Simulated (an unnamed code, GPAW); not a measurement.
# AgAs3 (model structure): plasmons and their dispersion

Aim: the loss function of AgAs3 (model structure) against energy and momentum transfer, as electron energy-loss or inelastic X-ray scattering sees it. The cell was made here by substitution or stacking, whether or not such a phase is known. It was built so: All Au replaced by Ag and Sb replaced by As in the Im-3m structure of Sb3Au. The cell is first relaxed with the unnamed code.

Main program and level: GPAW 26.7.0; DFT, LDA, plane-wave PAW (GPAW data sets), scalar-relativistic, RPA, finite momentum transfer.

### 1. Starting point

The structure is cubic, space group Im-3m (No. 229). The conventional cell has a = 5.575 Å, b = 5.575 Å, c = 5.575 Å, α = 90.00°, β = 90.00°, γ = 90.00°. Nearest to Ag lie 6 As at 2.79 Å. Nearest to As lie 4 As at 2.79 Å and 2 Ag at 2.79 Å. All Au replaced by Ag and Sb replaced by As in the Im-3m structure of Sb3Au. Farther neighbours are not listed.

Structure file:

```cif
data_structure
_symmetry_space_group_name_H-M 'P 1'
_symmetry_Int_Tables_number 1
_cell_length_a 4.8284
_cell_length_b 4.8284
_cell_length_c 4.8284
_cell_angle_alpha 109.471
_cell_angle_beta 109.471
_cell_angle_gamma 109.471
_cell_volume 86.65
loop_
_atom_site_label
_atom_site_type_symbol
_atom_site_fract_x
_atom_site_fract_y
_atom_site_fract_z
_atom_site_occupancy
Ag1 Ag 0.00000 0.00000 0.00000 1
As2 As 0.50000 0.50000 0.00000 1
As3 As 0.50000 0.00000 0.50000 1
As4 As 0.00000 0.50000 0.50000 1
```

### 2. Relaxation

The structure was built or cut out here, so it is relaxed before any spectrum is computed.

This step: DFT, LDA, plane-wave PAW, default files, scalar-relativistic, relaxation (unnamed code).

Contents of input.yaml:

```yaml
crystal:
  lattice:
    - [-2.7876745, 2.7876745, 2.7876745]
    - [2.7876745, -2.7876745, 2.7876745]
    - [2.7876745, 2.7876745, -2.7876745]
  atoms:
    - { symbol: Ag, position: [0.0, 0.0, 0.0] }
    - { symbol: As, position: [0.5, 0.5, 0.0] }
    - { symbol: As, position: [0.5, 0.0, 0.5] }
    - { symbol: As, position: [0.0, 0.5, 0.5] }
kpoints:
  mp_grid: { grid: [6, 6, 6] }
scf:
  occupations: { method: fermi_dirac, width: 0.05 }
hamiltonian:
  xc: lda
output:
  forces: true
  stress: true
relax:
  f_tol: 0.02
  max_steps: 50
  cell: {}
```

The run is started by

```bash
> dft run input.yaml --threads 1 --pin off --max-ram 4096MiB --backend cpu --events-out ev --progress --plain --runs-dir out
```

Numbers of over 12 decimals in the logs are rounded to 6 here.

What it wrote:

```text
Engine: dft, aarch64-unknown-linux-gnu
Pseudopotentials: kind: paw
Pseudopotential: Ag, paw, valence charge 19, recommended cutoff 420 eV (normal), Ag.paw
Pseudopotential: As, paw, valence charge 15, recommended cutoff 420 eV (normal), As.paw
Functional definition: SPW92
  exchange = slater_x
  correlation = pw_c
Crystal: 4 atoms, lattice volume = 86.654 Å³
Basis set: ecut = 420 eV, 1721 PW (Γ)
[...]
F+E_penalty+E_count = -21778.55097264 eV   max|allowed force component| = 3.292e-30 eV/Å   (the final SCF, on the basis selected at the relaxed cell)
  cell:  # Å, volume = 73.9755 Å³
    - [-2.644495, 2.644495, 2.644495]
    - [2.644495, -2.644495, 2.644495]
    - [2.644495, 2.644495, -2.644495]
  atoms:
    - { symbol: Ag, position: [0, 0, 0] }
    - { symbol: As, position: [0.5, 0.5, 0] }
    - { symbol: As, position: [0.5, 0, 0.5] }
    - { symbol: As, position: [0, 0.5, 0.5] }
[key lines of the parts left out:]
SCF converged after 7 iterations
Free energy (F): -21778.550973 eV
Fermi energy:    13.102740 eV
P = ⅓ Tr σ = -0.0108 GPa (-0.108 kbar)
```

Elapsed: 12 s, on 1 thread of Arm Neoverse V1, shared host; peak memory 0.36 GiB.

The steps of the relaxation:

```csv
step,energy less that of the first step (eV),largest force component (eV/Å),pressure (GPa),volume (Å³)
1,0.0000,0.0000,-11.02,86.65
2,-0.5077,0.0000,-0.82,74.59
3,-0.5093,0.0000,0.29,73.76
4,-0.5095,0.0000,0.00,73.98
5*,-0.5072,0.0000,-0.01,73.98
```

Relaxation steps marked * repeat the geometry before them on a plane-wave basis chosen anew for their cell, so energy and pressure can jump there.

The run keeps the 48 symmetry operations that it works with, so distortions that break them were not tested.

```csv
"conventional cell, symmetrised",before,after,change
a (Å),5.575,5.289,-5.1 %
b (Å),5.575,5.289,-5.1 %
c (Å),5.575,5.289,-5.1 %
volume (Å³/atom),21.66,18.49,-14.6 %
```

The relaxed structure:

```xyz
4
Lattice="-2.6445 2.6445 2.6445 2.6445 -2.6445 2.6445 2.6445 2.6445 -2.6445" Properties=species:S:1:pos:R:3 pbc="T T T"
Ag    0.0000    0.0000    0.0000
As    0.0000    0.0000    2.6445
As    0.0000    2.6445    0.0000
As    2.6445    0.0000    0.0000
```

The relaxation ends with a pressure of -0.01 GPa.

### 3. Ground state

First the ground state: is it a metal or has it a gap?

This step: DFT, LDA, plane-wave PAW (GPAW data sets), scalar-relativistic, ground state (GPAW 26.7.0).

Contents of gs.py:

```python
from ase import Atoms
from ase.dft.bandgap import bandgap
from gpaw import GPAW, PW, FermiDirac

atoms = Atoms(['Ag', 'As', 'As', 'As'],
              cell=[[-2.644494724500, 2.644494724500, 2.644494724500],
                    [2.644494724500, -2.644494724500, 2.644494724500],
                    [2.644494724500, 2.644494724500, -2.644494724500]],
              scaled_positions=[[1.000000000000, 0.000000000000, 0.000000000000],
                                [0.500000000000, 0.500000000000, 0.000000000000],
                                [0.500000000000, 0.000000000000, 0.500000000000],
                                [0.000000000000, 0.500000000000, 0.500000000000]],
              pbc=[True, True, True])
atoms.calc = GPAW(mode=PW(450), xc='LDA', kpts={'size': (6, 6, 6), 'gamma': True},
                  occupations=FermiDirac(0.05), maxiter=150, txt='gs.txt')
print('energy (eV)', atoms.get_potential_energy())
print('Fermi level (eV)', atoms.calc.get_fermi_level())
print('valence electrons', atoms.calc.get_number_of_electrons())
print('gap (eV)', bandgap(atoms.calc, output=None)[0])
print('direct gap (eV)', bandgap(atoms.calc, direct=True, output=None)[0])
atoms.calc.write('gs.gpw')
```

The run is started by

```bash
> OMP_NUM_THREADS=1 python gs.py
```

What it wrote:

```text
__  _  _
 | _ |_)|_||  |
 |__||  | ||/\| - 26.7.0

Versions:
  Python: 3.12.14
  ASE:    3.29.0
  Numpy:  2.5.5
  Scipy:  1.18.1
  Libxc:  7.0.0

Input parameters:
  mode=PW(ecut=450.000000),
  kpts=MonkhorstPack(size=(6, 6, 6), gamma=True),
  maxiter=150,
  occupations=Occupations(name='fermi-dirac', width=0.05, fixmagmom=False),
  xc=XC(name='LDA')

Diagonalizing LCAO Hamiltonian
Converting LCAO to pw mode

[...]
| band index |      eig [eV] | occ [0-2] |
|          0 |       -48.222 |     2.000 |
|        ... |               |           |
|          9 |         3.422 |     2.000 |
|         10 |         3.422 |     2.000 |
[...]
|         22 |        13.927 |     0.000 |
|         23 |        13.927 |     0.000 |

No gap
No difference between direct/indirect transitions

--- standard output ---
energy (eV) -19.478816
Fermi level (eV) 7.747863
valence electrons 32.0
gap (eV) 0.0
direct gap (eV) 0.0
[key lines of the parts left out:]
Converged in 8 steps
Free energy:     -19.490313
dipole moment: (-17.201526, -17.201526, -17.201526)  # |e|*Ang
```

This step gave:

| Property | Result |
| --- | --- |
| energy | -19.48 eV |
| Fermi energy | 7.748 eV |
| electrons | 32 |

There are states at the Fermi level within the smearing, so the occupations stay smeared.

### 4. Bands for the response

At the fixed density, many empty bands are solved on the mesh of the response, since the spectrum sums over them.

This step: DFT, LDA, plane-wave PAW (GPAW data sets), scalar-relativistic, bands at fixed density (GPAW 26.7.0).

Contents of nscf.py:

```python
from ase.dft.bandgap import bandgap
from gpaw import GPAW, FermiDirac

calc = GPAW('gs.gpw').fixed_density(kpts={'size': (12, 12, 12), 'gamma': True}, nbands=58, convergence={'bands': 52},
                                    occupations=FermiDirac(0.05), txt='nscf.txt')
print('gap (eV)', bandgap(calc, output=None)[0])
print('direct gap (eV)', bandgap(calc, direct=True, output=None)[0])
print('top band over the Fermi level (eV)', min(calc.get_eigenvalues(kpt=k)[51] for k in range(len(calc.get_ibz_k_points()))) - calc.get_fermi_level())
calc.write('full.gpw', mode='all')
```

The run is started by

```bash
> OMP_NUM_THREADS=1 python nscf.py
```

What it wrote:

```text
Diagonalizing LCAO Hamiltonian
Converting LCAO to pw mode
convergence criteria:
- Maximum integral of absolute [eigenst]ate change: 4e-08 eV^2 / valence electron
maximum number of iterations: 150

SCF iterations
|iter     |      energy | eigst |  dens |
|iter:   1||             | +3.40 |       |
|iter:   2||             | +2.15 |       |
|iter:   3||             | +1.02 |       |
[...]
|iter:  12||             | -6.86 |       |
|iter:  13||             | -7.25 |       |
|iter:  14||             | -7.63c|       |
SCF steps: 14
  __  _  _
 | _ |_)|_||  |
 |__||  | ||/\| - 26.7.0

Versions:
  Python: 3.12.14
  ASE:    3.29.0
  Numpy:  2.5.5
  Scipy:  1.18.1
  Libxc:  7.0.0

Input parameters:
  mode=PW(ecut=450.000000),
  convergence={'bands': 52},
  gpts=array([24, 24, 24]),
  kpts=MonkhorstPack(size=(12, 12, 12), gamma=True),
  maxiter=150,
  nbands=58,
  occupations=Occupations(name='fermi-dirac', width=0.05, fixmagmom=False),
  parallel={},
  xc=XC(name='LDA')

--- standard output ---
gap (eV) 0.0
direct gap (eV) 0.0
top band over the Fermi level (eV) 27.528868
```

### 5. Loss at finite momentum

At finite momentum transfer the loss function −Im 1/ε shows plasmons and single-particle transitions.

This step: DFT, LDA, plane-wave PAW (GPAW data sets), scalar-relativistic, RPA, finite momentum transfer (GPAW 26.7.0).

Contents of eels.py:

```python
import numpy as np
from gpaw.response.df import DielectricFunction

df = DielectricFunction('full.gpw', frequencies={'type': 'nonlinear', 'domega0': 0.03, 'omega2': 8},
                        ecut=50,
                        eta=0.05,
                        nbands=52,
                        txt='df.txt')
for i, q_c in enumerate([[0.0833333333, 0.0000000000, 0.0000000000], [0.1666666667, 0.0000000000, 0.0000000000], [0.3333333333, 0.0000000000, 0.0000000000], [0.5000000000, 0.0000000000, 0.0000000000]]):
    df.get_eels_spectrum(xc='RPA', q_c=np.array(q_c), filename=f'eels_{i}.csv')
```

The run is started by

```bash
> OMP_NUM_THREADS=1 python eels.py
```

What it wrote:

```text
Using integrator: PointIntegrator
NonLinearFrequencyDescriptor(from 0.000 to 89.005 eV, 530 points)
Nonperiodic BCs:  [False False False]
Using integrator: PointIntegrator
NonLinearFrequencyDescriptor(from 0.000 to 89.005 eV, 530 points)
Nonperiodic BCs:  [False False False]
Using integrator: PointIntegrator

Calculating chi0 body with:
    Ground state adapter containing:
    Number of spins: 1
    Number of kpoints: 1728
    Number of irreducible kpoints: 72
    Number of completely occupied states: 12
    Number of partially occupied states: 18

    Linear response parametrization:
    q_c: [0.0833333333, 0.0, 0.0]
    Number of frequency points: 530
    Planewave cutoff: 50.0
    Number of bands: 52
    Number of planewaves: 55
    Broadening (eta): 0.05

Integrating chi0 body.

Symmetries of q_c:
    Direct symmetries (Uq -> q): 4
    Indirect symmetries (TUq -> q): 0
In total 4 allowed symmetries.

510 groups of equivalent kpoints. 70.486111% reduction.

Integral kind: spectral function
```

This step gave:

```
centre of weight of the strongest loss peak in the window : 20.15 eV
```

The loss function −Im 1/ε(q,E) has structure finer than the step of the table below, so its rows give means over 2 eV, whole bins alone (the curve runs from 0 to 27.5 eV). Peaks (eV: height): q = 0.14 Å⁻¹ 20.8: 2.58; q = 0.28 Å⁻¹ 20.8: 2.60; q = 0.56 Å⁻¹ 21.5: 2.53; q = 0.84 Å⁻¹ 22.3: 2.33.

The momentum lies along (0.00, 0.71, 0.71); shown as far as the bands summed reach, 27 eV; sum at mesh points, not converged in k. Loss function −Im 1/ε(q,E) against energy loss; means over each step:

```csv
energy loss (eV),q = 0.14 Å⁻¹,q = 0.28 Å⁻¹,q = 0.56 Å⁻¹,q = 0.84 Å⁻¹
2,0.0100,0.0142,0.0257,0.0292
4,0.0600,0.0528,0.0448,0.0508
6,0.167,0.147,0.0831,0.0684
8,0.245,0.237,0.214,0.136
10,0.349,0.333,0.309,0.274
12,0.505,0.484,0.405,0.398
14,0.683,0.692,0.617,0.452
16,1.25,1.18,0.988,0.701
18,1.96,1.78,1.31,0.985
20,2.28,2.23,1.93,1.39
22,2.05,2.16,2.35,2.10
24,1.39,1.46,1.73,1.93
26,1.000,1.04,1.09,1.32
```

### 6. What came out

| Item | Value |
| --- | --- |
| centre of weight of the strongest loss peak in the window (loss at finite momentum, q = 0.14 per Å) | 20.1 eV |

In words: At q = 0.14 Å⁻¹ the loss function has distinct maxima near 17.2 eV, 18.9 eV and 20.8 eV. Loss at finite momentum: the centre of weight of the main loss peak, taken over the points above half height, moves from 20.1 eV at q = 0.14 Å⁻¹ to 22.8 eV at 0.84 Å⁻¹. Heights and fine structure depend on the k-mesh and the broadening typed. The window ends at 27 eV, and stronger loss can lie above it. 

[Machine, clock and banner lines and Python warnings are left out of the logs.]

[Logs are printed without paths, hosts, clocks, repeated set-up lines and the standing remarks that a program may print on its own settings, such as how far it seeks lower states.]

[Hosts, paths, dates, database ids (printed as entryN), source tags and the programs' standing remarks are cut or masked in the printed files.]
